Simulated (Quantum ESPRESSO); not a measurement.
**In K-edge XANES of Sc3InN (Pm-3m)**

Aim: the near-edge shape at the In K edge of Sc3InN (Pm-3m), and what the core hole does to it.

Main program and level: Quantum ESPRESSO 7.5; X-ray absorption near-edge structure, plane-wave PAW PBEsol, one-electron final states by a Lanczos continued fraction.

**1. Starting point**

It takes space group Pm-3m (No. 221, cubic). Conventional cell: a = 4.448 Å, b = 4.448 Å, c = 4.448 Å, α = 90.00°, β = 90.00°, γ = 90.00°. In has 12 Sc at 3.15 Å nearest. Sc has 2 N at 2.22 Å nearest. N has 6 Sc at 2.22 Å nearest. Farther neighbours and most contacts between anions are not listed.

As a file:

```cif
data_structure
_symmetry_space_group_name_H-M 'P 1'
_symmetry_Int_Tables_number 1
_cell_length_a 4.4482
_cell_length_b 4.4482
_cell_length_c 4.4482
_cell_angle_alpha 90.000
_cell_angle_beta 90.000
_cell_angle_gamma 90.000
_cell_volume 88.01
loop_
_atom_site_label
_atom_site_type_symbol
_atom_site_fract_x
_atom_site_fract_y
_atom_site_fract_z
_atom_site_occupancy
In1 In 0.00000 0.00000 0.00000 1
Sc2 Sc 0.50000 0.00000 0.50000 1
Sc3 Sc 0.00000 0.50000 0.50000 1
Sc4 Sc 0.50000 0.50000 0.00000 1
N5 N 0.50000 0.50000 0.50000 1
```

**2. Ground state of the crystal**

A plain self-consistent run shows whether there is a gap, which decides the set-up of the core-hole run.

The PAW data sets are made with ld1.x, with reconstruction data.

scf.in reads:

```
&control
   calculation='scf', prefix='x', pseudo_dir='../pp', outdir='tmp', tprnfor=.true.
/
&system
   ibrav=0, nat=5, ntyp=3, nbnd=32
   ecutwfc=50, ecutrho=450
   occupations='smearing', smearing='mv', degauss=0.015
/
&electrons
   conv_thr=5.0e-08, electron_maxstep=120
   mixing_beta=0.5
/
ATOMIC_SPECIES
In3 1.0 In.pbesol-dn-kjpaw.UPF
Sc 1.0 Sc.pbesol-spn-kjpaw.UPF
N 1.0 N.pbesol-n-kjpaw.UPF
CELL_PARAMETERS angstrom
  4.44820000 0.00000000 0.00000000
  0.00000000 4.44820000 0.00000000
  0.00000000 0.00000000 4.44820000
ATOMIC_POSITIONS crystal
In3  0.00000000 0.00000000 0.00000000
Sc   0.50000000 0.00000000 0.50000000
Sc   0.00000000 0.50000000 0.50000000
Sc   0.50000000 0.50000000 0.00000000
N    0.50000000 0.50000000 0.50000000
K_POINTS automatic
6 6 6 0 0 0
```

Started as:

```bash
$ OMP_NUM_THREADS=1 mpirun --oversubscribe --bind-to none -np 4 pw.x -nk 4 -in scf.in > scf.out
```

The program printed:

```text
     [... banner and references ...]
using ibrav=0 with symmetry is DISCOURAGED, use correct ibrav instead

     G-vector sticks info
     --------------------

     Using Slab Decomposition

     bravais-lattice index     =            0
     lattice parameter (alat)  =       8.4059  a.u.
     unit-cell volume          =     593.9495 (a.u.)^3
     number of atoms/cell      =            5
     number of atomic types    =            3
     number of electrons       =        51.00
     number of Kohn-Sham states=           32
     kinetic-energy cutoff     =      50.0000  Ry
     charge density cutoff     =     450.0000  Ry
     scf convergence threshold =      5.0E-08
     mixing beta               =       0.5000
     number of iterations used =            8  plain     mixing
     Exchange-correlation= SLA  PW   PSX  PSC
                           (   1   4  10   8   0   0   0)

     celldm(1)=   8.405880  celldm(2)=   0.000000  celldm(3)=   0.000000
     celldm(4)=   0.000000  celldm(5)=   0.000000  celldm(6)=   0.000000

     crystal axes: (cart. coord. in units of alat)
               a(1) = (   1.000000   0.000000   0.000000 )
               a(2) = (   0.000000   1.000000   0.000000 )
               a(3) = (   0.000000   0.000000   1.000000 )

     reciprocal axes: (cart. coord. in units 2 pi/alat)
               b(1) = (  1.000000  0.000000  0.000000 )
               b(2) = (  0.000000  1.000000  0.000000 )
               b(3) = (  0.000000  0.000000  1.000000 )

     PseudoPot. #1 for In:     Pseudo is Projector augmented-wave + core cor, Zval = 13.0

     PseudoPot. #2 for Sc:     Pseudo is Projector augmented-wave + core cor, Zval = 11.0

     ../pp/N.pbesol-n-kjpaw.UPF
     Pseudo is Projector augmented-wave + core cor, Zval =  5.0
     Shape of augmentation charge: PSQ
     Using radial grid of 1085 points,  4 beta functions with:
                l(1) =   0
                l(2) =   0
                l(3) =   1
                l(4) =   1
     Q(r) pseudized with 0 coefficients

     atomic species   valence    mass     pseudopotential
     In3              13.00     1.00000     In( 1.00)
     Sc               11.00     1.00000     Sc( 1.00)
     N                 5.00     1.00000     N ( 1.00)

     48 Sym. Ops., with inversion, found

   Cartesian axes

     site n.     atom                  positions (alat units)
         1        In3    tau(   1) = (   0.0000000   0.0000000   0.0000000  )
         2        Sc     tau(   2) = (   0.5000000   0.0000000   0.5000000  )
         3        Sc     tau(   3) = (   0.0000000   0.5000000   0.5000000  )
         4        Sc     tau(   4) = (   0.5000000   0.5000000   0.0000000  )
         5        N      tau(   5) = (   0.5000000   0.5000000   0.5000000  )

     number of k points=    20  Marzari-Vanderbilt smearing, width (Ry)=  0.0150
                       cart. coord. in units 2pi/alat
        k(    1) = (   0.0000000   0.0000000   0.0000000), wk =   0.0092593
        k(    2) = (   0.0000000   0.0000000   0.1666667), wk =   0.0555556
        k(    3) = (   0.0000000   0.0000000   0.3333333), wk =   0.0555556
        k(    4) = (   0.0000000   0.0000000  -0.5000000), wk =   0.0277778
        k(    5) = (   0.0000000   0.1666667   0.1666667), wk =   0.1111111
[...]
k(   18) = (   0.3333333   0.3333333  -0.5000000), wk =   0.1111111
        k(   19) = (   0.3333333  -0.5000000  -0.5000000), wk =   0.0555556
        k(   20) = (  -0.5000000  -0.5000000  -0.5000000), wk =   0.0092593

     Dense  grid:    95769 G-vectors     FFT dimensions: (  60,  60,  60)

     Smooth grid:    28353 G-vectors     FFT dimensions: (  40,  40,  40)

     Initial potential from superposition of free atoms

     starting charge      50.9894, renormalised to      51.0000
     Starting wfcs are   43 randomized atomic wfcs
     Checking if some PAW data can be deallocated...

[...]
estimated scf accuracy    <       0.00291803 Ry

[...]
c_bands:  1 eigenvalues not converged
[...]
total energy              =    -899.03158275 Ry
[...]
iteration # 13     ecut=    50.00 Ry     beta= 0.50
     Davidson diagonalization with overlap
     ethr =  3.64E-09,  avg # of iterations =  6.0

     total energy              =    -899.03158356 Ry
     estimated scf accuracy    <       0.00000068 Ry

     iteration # 14     ecut=    50.00 Ry     beta= 0.50
     Davidson diagonalization with overlap
     ethr =  1.33E-09,  avg # of iterations =  3.2

     total energy              =    -899.03158360 Ry
     estimated scf accuracy    <       0.00000016 Ry

     iteration # 15     ecut=    50.00 Ry     beta= 0.50
     Davidson diagonalization with overlap
     ethr =  3.16E-10,  avg # of iterations =  6.5

     End of self-consistent calculation

          k = 0.0000 0.0000 0.0000 (  3575 PWs)   bands (ev):

   -37.2292 -37.1249 -37.1249 -16.1517 -16.1517 -16.1517 -15.9003 -15.9003
   -15.9003 -15.7329 -15.7329 -15.7329  -2.7427  -1.8947  -1.8947  -1.8916
    -1.8916  -1.8916   4.8819   9.0248   9.0248   9.0248  11.2239  11.2239
    11.5460  11.5460  11.5460  13.5454  13.5454  13.5455  14.4172  14.4172

          k = 0.0000 0.0000 0.1667 (  3555 PWs)   bands (ev):

   -37.2230 -37.1310 -37.1248 -16.1358 -16.1358 -16.1304 -15.9056 -15.9056
[...]
k = 0.0000 0.0000 0.3333 (  3555 PWs)   bands (ev):

[...]
k = 0.0000 0.0000-0.5000 (  3546 PWs)   bands (ev):

[...]
k = 0.0000 0.1667 0.1667 (  3571 PWs)   bands (ev):

[...]
k = 0.0000 0.1667 0.3333 (  3565 PWs)   bands (ev):

[...]
k = 0.0000 0.1667-0.5000 (  3548 PWs)   bands (ev):

[...]
k = 0.0000 0.3333 0.3333 (  3536 PWs)   bands (ev):

[...]
k = 0.0000 0.3333-0.5000 (  3536 PWs)   bands (ev):

[...]
k = 0.0000-0.5000-0.5000 (  3532 PWs)   bands (ev):

[...]
k = 0.1667 0.1667 0.1667 (  3596 PWs)   bands (ev):

[...]
k = 0.1667 0.1667 0.3333 (  3539 PWs)   bands (ev):

[...]
k = 0.1667 0.1667-0.5000 (  3518 PWs)   bands (ev):

[...]
k = 0.1667 0.3333 0.3333 (  3531 PWs)   bands (ev):

[...]
k = 0.1667 0.3333-0.5000 (  3538 PWs)   bands (ev):

[...]
k = 0.1667-0.5000-0.5000 (  3556 PWs)   bands (ev):

[...]
k = 0.3333 0.3333 0.3333 (  3554 PWs)   bands (ev):

[...]
k = 0.3333 0.3333-0.5000 (  3562 PWs)   bands (ev):

[...]
k = 0.3333-0.5000-0.5000 (  3520 PWs)   bands (ev):

[...]
k =-0.5000-0.5000-0.5000 (  3544 PWs)   bands (ev):

[...]
-15.7708 -15.7708 -15.6985 -15.6985  -1.9077  -1.9077  -1.9077  -1.8340
    -1.8340  -1.3636   6.6151   6.7931   6.7931   6.7931  10.6509  10.6509
    10.6509  12.7720  12.7720  12.7720  13.3274  13.3274  13.3274  14.8678

     the Fermi energy is    12.1391 ev

!    total energy              =    -899.03158364 Ry
     total all-electron energy =    -16447.646242 Ry
     estimated scf accuracy    <       0.00000001 Ry
     smearing contrib. (-TS)   =      -0.00097838 Ry
     internal energy E=F+TS    =    -899.03060525 Ry

     The total energy is F=E-TS. E is the sum of the following terms:
     one-electron contribution =    -118.00249446 Ry
     hartree contribution      =      87.68718211 Ry
     xc contribution           =    -103.67164514 Ry
     ewald contribution        =    -313.94669184 Ry
     one-center paw contrib.   =    -451.09695592 Ry

     convergence has been achieved in  15 iterations

     Forces acting on atoms (cartesian axes, Ry/au):

     atom    1 type  1   force =     0.00000000    0.00000000    0.00000000
     atom    2 type  2   force =     0.00000000    0.00000000    0.00000000
     atom    3 type  2   force =     0.00000000    0.00000000    0.00000000
     atom    4 type  2   force =     0.00000000    0.00000000    0.00000000
     atom    5 type  3   force =     0.00000000    0.00000000    0.00000000

     Total force =     0.000000     Total SCF correction =     0.000000

     XML data file, charge density, pseudopotentials, collected wavefunctions

=------------------------------------------------------------------------------=
   JOB DONE.
=------------------------------------------------------------------------------=
```

It took 14 s on 4 MPI ranks of AMD EPYC 9R45, shared host; peak memory 0.2 GiB; 54 s of CPU time.

Absorbing atoms carry a label of their own (element plus a letter or digit), as the spectrum program needs them as separate species.

The mesh shows no gap, so the system is treated as a metal and the core electron is put at the Fermi level (neutral cell).

**3. Spectrum without a core hole, In atom 1**

This cheap baseline ignores the attraction of the hole: it shows the absorber's empty states as they are in the ground state.

The absorber has 12 Sc at 3.15 Å (cuboctahedral, site symmetry m-3m).

xspectra.in reads:

```
&input_xspectra
   calculation='xanes_dipole', edge='K'
   prefix='x', outdir='tmp', xiabs=1, xe0=12.1391
   xonly_plot=.false., x_save_file='xanes.sav'
   xniter=3000, xcheck_conv=20, xerror=0.005
   xcoordcrys=.false., xepsilon(1)=1, xepsilon(2)=0, xepsilon(3)=0
/
&plot
   xnepoint=501, xemin=-10, xemax=70, terminator=.true., cut_occ_states=.true.
   xgamma=0.4
/
&pseudos
   filecore='../In.wfc'
/
&cut_occ
   cut_desmooth=0.1, cut_stepl=0.05, cut_stepu=0.05, cut_ierror=1e-5
/
5 5 5 0 0 0
```

Started as:

```bash
$ OMP_NUM_THREADS=1 mpirun --oversubscribe --bind-to none -np 4 xspectra.x -nk 4 -in xspectra.in > xspectra.out
```

The program printed:

```text
     [... banner and references ...]
Reading input_file

     calculation: xanes_dipole

     xepsilon  [cartesian coordinates]:   1.000000   0.000000   0.000000

     xonly_plot: FALSE
        => complete calculation: Lanczos + spectrum plot

     filecore (core-wavefunction file): ../In.wfc

     main plot parameters:
        cut_occ_states: TRUE
        gamma_mode:  constant
        -> using xgamma [eV]:  0.40
        xemin [eV]: -10.00
        xemax [eV]:  70.00
        xnepoint:  501
        xe0 [eV]:  12.139100 (energy zero read in input file)

[...]
x_save_file name:
     ->  xanes.sav
     x_save_file version:  2

     ... End STEP 1 ...

     ... Begin STEP 2 ...

     The spectrum is calculated using the following parameters:
        xe0 [eV]:   12.1391
        the occupied states are elimintate from the spectrum
        xemin [eV]: -10.00
        xemax [eV]:  70.00
        xnepoint:  501
        constant broadening parameter [eV]:    0.400
        Core level energy [eV]: -0.2794E+05
         (from electron binding energy of neutral atoms in X-ray data booklet)

     Cross-section successfully written in xanes.dat

     ... End STEP 2 ...

                                END JOB XSpectra
```

It took 16 s on 4 MPI ranks; peak memory 0.15 GiB.

The core hole lives too briefly for so narrow a line (tabulated full width 7.9 eV). The run keeps xgamma small, and the tables are broadened afterwards: Lorentzian half width 3.96 eV (not a setting of the program: the run's 0.4 eV curve was folded afterwards with a further Lorentzian).

The In K spectrum, In atom 1, no core hole (energy from the energy zero of the input (xe0, at the border of filled and empty states); intensity scaled to a mean of 1 over the first 20 eV; folded afterwards to Lorentzian half width 3.96 eV; the points at xe0, where the cut of filled states can leave a spike, are interpolated):

```csv
E (eV),intensity
-2.0,0.30
-1.4,0.33
-0.8,0.37
-0.2,0.41
0.4,0.45
1.0,0.50
1.6,0.55
2.2,0.60
2.8,0.65
3.4,0.71
4.0,0.76
4.6,0.82
5.2,0.87
5.8,0.92
6.4,0.97
7.0,1.02
7.6,1.08
8.2,1.13
8.8,1.18
9.4,1.23
10.0,1.28
10.6,1.31
11.2,1.32
11.8,1.32
12.4,1.30
13.0,1.26
13.6,1.22
14.2,1.18
14.8,1.14
15.4,1.11
16.0,1.07
16.6,1.05
17.2,1.03
17.8,1.02
18.4,1.01
19.0,1.01
19.6,1.02
20.2,1.04
20.8,1.07
21.4,1.10
22.0,1.14
22.6,1.19
23.2,1.24
23.8,1.30
24.4,1.35
25.0,1.41
25.6,1.45
26.2,1.48
26.8,1.49
27.4,1.49
28.0,1.49
28.6,1.47
29.2,1.45
29.8,1.42
30.4,1.40
31.0,1.37
31.6,1.34
```

Main maxima below 30 eV (height): 11.4 eV (1.32) and 27.3 eV (1.49). A K edge sees empty p states on the absorber.

**4. Supercell without a hole, the energy reference**

The photon energy needs a difference of total energies, so the cell and mesh of the coming hole run are first run without a hole.

scf.in reads:

```
&control
   calculation='scf', prefix='x', pseudo_dir='../pp', outdir='tmp', tprnfor=.true.
/
&system
   ibrav=0, nat=10, ntyp=3, nbnd=63
   ecutwfc=50, ecutrho=450
   occupations='smearing', smearing='mv', degauss=0.015
/
&electrons
   conv_thr=1.0e-07, electron_maxstep=120
   mixing_beta=0.5
/
ATOMIC_SPECIES
In 1.0 In.pbesol-dn-kjpaw.UPF
Sc 1.0 Sc.pbesol-spn-kjpaw.UPF
N 1.0 N.pbesol-n-kjpaw.UPF
CELL_PARAMETERS angstrom
  4.44820000 0.00000000 4.44820000
  0.00000000 4.44820000 4.44820000
  0.00000000 -4.44820000 4.44820000
ATOMIC_POSITIONS crystal
In   0.00000000 0.00000000 0.00000000
In   0.00000000 0.50000000 0.50000000
Sc   0.50000000 0.00000000 0.00000000
Sc   0.50000000 0.50000000 0.50000000
Sc   0.00000000 0.50000000 0.00000000
Sc   0.00000000 0.00000000 0.50000000
Sc   0.50000000 0.00000000 0.50000000
Sc   0.50000000 0.50000000 0.00000000
N    0.50000000 0.25000000 0.75000000
N    0.50000000 0.75000000 0.25000000
K_POINTS automatic
6 6 6 0 0 0
```

Started as:

```bash
$ OMP_NUM_THREADS=1 mpirun --oversubscribe --bind-to none -np 4 pw.x -nk 4 -in scf.in > scf.out
```

The program printed:

```text
     [... banner and references ...]
[banner, memory and clock lines left out]
Found identity + (  0.0000 -0.5000 -0.5000) symmetry
     This is a supercell, fractional translations are disabled
     using ibrav=0 with symmetry is DISCOURAGED, use correct ibrav instead

     G-vector sticks info

     bravais-lattice index     =            0
     lattice parameter (alat)  =      11.8877  a.u.
     unit-cell volume          =    1187.8990 (a.u.)^3
[...]
atom    1 type  1   force =     0.00000000    0.00000000    0.00000000
     atom    2 type  1   force =     0.00000000   -0.00000000   -0.00000000
     atom    3 type  2   force =     0.00000000    0.00000000   -0.00000000
[...]
atom    9 type  3   force =     0.00000000    0.00000000    0.00000000
     atom   10 type  3   force =    -0.00000000    0.00000000    0.00000000

     Total force =     0.000000     Total SCF correction =     0.000000

     XML data file, charge density, pseudopotentials, collected wavefunctions
[key lines of the parts left out:]
!    total energy              =   -1798.06386618 Ry
the Fermi energy is    12.1381 ev
convergence has been achieved in  18 iterations
```

Wall time 47 s (4 MPI ranks); peak memory 0.35 GiB.

Reference energy: -447563.264 eV with the cores included.

**5. The atom with a core hole**

The frozen core must hold the hole, so the absorber gets a data set of its own.

In.pbesol-dn-kjpaw-1sch.ld1.in reads:

```
&input
   title='In', zed=49., rel=1, iswitch=3, dft='PBESOL',
   config='1s1 2s2 2p6 3s2 3p6 3d10 4s2 4p6 5s2 5p2 4d10'
/
&inputp
   file_pseudopw='In.pbesol-dn-kjpaw-1sch.UPF', author='',
   lpaw=.true.,
   pseudotype=3,
   lloc=-1,
   rcloc=1.9,
   which_augfun='PSQ',
   rmatch_augfun_nc=.true.,
   nlcc=.true.,
   new_core_ps=.true.,
   rcore=1.2,
   tm=.true.,
   zval=14,
   lgipaw_reconstruction=.true., use_paw_as_gipaw=.true.
/
6
5S  1  0  2.00  0.00  1.80  2.00  0.0
5S  1  0  0.00  3.00  1.80  2.00  0.0
5P  2  1  2.00  0.00  1.90  2.50  0.0
5P  2  1  0.00  6.00  1.90  2.50  0.0
4D  3  2  10.00  0.00  1.40  1.70  0.0
4D  3  2  0.00  5.00  1.40  1.70  0.0
```

Started as:

```bash
$ ld1.x < In.pbesol-dn-kjpaw-1sch.ld1.in > In.pbesol-dn-kjpaw-1sch.ld1.out
```

The program printed:

```text
     [... banner and references ...]
PAW data will be used for GIPAW calculation
     --------------------------- All-electron run ----------------------------

     In
     scalar relativistic calculation

     atomic number is 49.00
     dft =PBESOL   lsd =0 sic =0 latt =0  beta=0.20 tr2=1.0E-14
     Exchange-correlation= PBESOL
                           (   1   4  10   8   0   0   0)
     mesh =1241 r(mesh) = 100.30140 a.u. xmin = -7.00 dx = 0.01250
     1 Ry =  13.60569312 eV, c = 137.03599908

     n l     nl                  e(Ry)          e(Ha)          e(eV)
     1 0     1S 1( 1.00)     -2086.0353     -1043.0177    -28381.9563
     2 0     2S 1( 2.00)      -317.6421      -158.8211     -4321.7415
     2 1     2P 1( 6.00)      -288.3529      -144.1765     -3923.2416
[...]
3 2     3D 1(10.00)       -34.8855       -17.4427      -474.6412
[...]
4 2     4D 1(10.00)        -1.9123        -0.9561       -26.0180

     final scf error:  3.7E-15 reached in  35 iterations

     Etot =   -9696.655038 Ry,   -4848.327519 Ha, -131929.712766 eV

     Ekin =   10037.932839 Ry,    5018.966420 Ha,  136573.033801 eV
     Encl =  -23927.547262 Ry,  -11963.773631 Ha, -325550.865237 eV
     Eh   =    4475.450405 Ry,    2237.725203 Ha,   60891.604802 eV
     Exc  =    -282.491020 Ry,    -141.245510 Ha,   -3843.486131 eV

     normalization and overlap integrals

     s(1S/1S) =  1.000000  <r> =   0.0295  <r2> =    0.0012  r(max) =   0.0192
     s(1S/2S) = -0.012900
     s(1S/3S) = -0.005396
     s(1S/4S) = -0.002402
[...]
s(2S/2S) =  1.000000  <r> =   0.1267  <r2> =    0.0189  r(max) =   0.1076
[...]
s(2P/2P) =  1.000000  <r> =   0.1099  <r2> =    0.0147  r(max) =   0.0849
[...]
Encl =  -23927.547262 Ry,  -11963.773631 Ha, -325550.865237 eV
     Eh   =    4475.450405 Ry,    2237.725203 Ha,   60891.604802 eV
     Exc  =    -282.491020 Ry,    -141.245510 Ha,   -3843.486131 eV

     normalization and overlap integrals

[...]
s(3S/5S) = -0.000297
[...]
s(3P/5P) = -0.000192
     s(3D/3D) =  1.000000  <r> =   0.3144  <r2> =    0.1174  r(max) =   0.2517
     s(3D/4D) = -0.000525
     s(4S/4S) =  1.000000  <r> =   0.8241  <r2> =    0.7686  r(max) =   0.7469
     s(4S/5S) = -0.000183
     s(4P/4P) =  1.000000  <r> =   0.8869  <r2> =    0.8993  r(max) =   0.7852
     s(4P/5P) = -0.000118
     s(5S/5S) =  1.000000  <r> =   2.4121  <r2> =    6.6509  r(max) =   2.0303
     s(5P/5P) =  1.000000  <r> =   3.2262  <r2> =   12.1942  r(max) =   2.5426
     s(4D/4D) =  1.000000  <r> =   1.0979  <r2> =    1.4353  r(max) =   0.8897

     ------------------------ End of All-electron run ------------------------

     ---------------------- Testing the pseudopotential ----------------------

     In
     scalar relativistic calculation

     atomic number is 49.00   valence charge is 14.00
     dft = SLA  PW   PSX  PSC   lsd =0 sic =0 latt =0  beta=0.20 tr2=1.0E-14
     mesh =1241 r(mesh) = 100.30140 xmin = -7.00 dx = 0.01250

     n l     nl             e AE (Ry)        e PS (Ry)    De AE-PS (Ry)
     1 0     5S   1( 2.00)       -0.76680       -0.76681        0.00000
     2 1     5P   1( 2.00)       -0.27422       -0.27422        0.00000
     3 2     4D   1(10.00)       -1.91229       -1.91229        0.00000

     eps = 2.0E-15  iter =  4

     Etot =   -9696.655038 Ry,   -4848.327519 Ha, -131929.712766 eV
     Etotps =  -394.903139 Ry,    -197.451569 Ha,   -5372.930916 eV

     Ekin =     257.134415 Ry,     128.567207 Ha,    3498.491936 eV
     Encl =    -490.406660 Ry,    -245.203330 Ha,   -6672.322527 eV
     Ehrt =     120.860119 Ry,      60.430059 Ha,    1644.385688 eV
     Ecxc =    -282.491012 Ry,    -141.245506 Ha,   -3843.486014 eV
     (Ecc =     -24.230028 Ry,     -12.115014 Ha,    -329.666330 eV)

     ---------------------- End of pseudopotential test ----------------------
```

Wall time 0.85 s (1 MPI rank); peak memory 0.13 GiB.

Removing the core electron and adding it to the valence shell costs the free atom 28045.0 eV.

(Continued in part 2 of 4.)

[Banner, clock and machine lines of the logs are left out without a mark of their own.]

[Logs are printed without paths, hosts, clocks, repeated set-up lines and the standing remarks that a program may print on its own settings, such as how far it seeks lower states.]

[Hosts, paths, dates, database ids (printed as entryN), source tags and the programs' standing remarks are cut or masked in the printed files.]

[Lists of maxima count a maximum above −3 eV only where it reaches 4 % of the highest in the window and stands out from its surroundings by 2 % of it (1.5 % where it reaches 55 %); shoulders and weaker maxima are passed over, and of the rest the first, up to two pre-edge ones and the few strongest are named.]
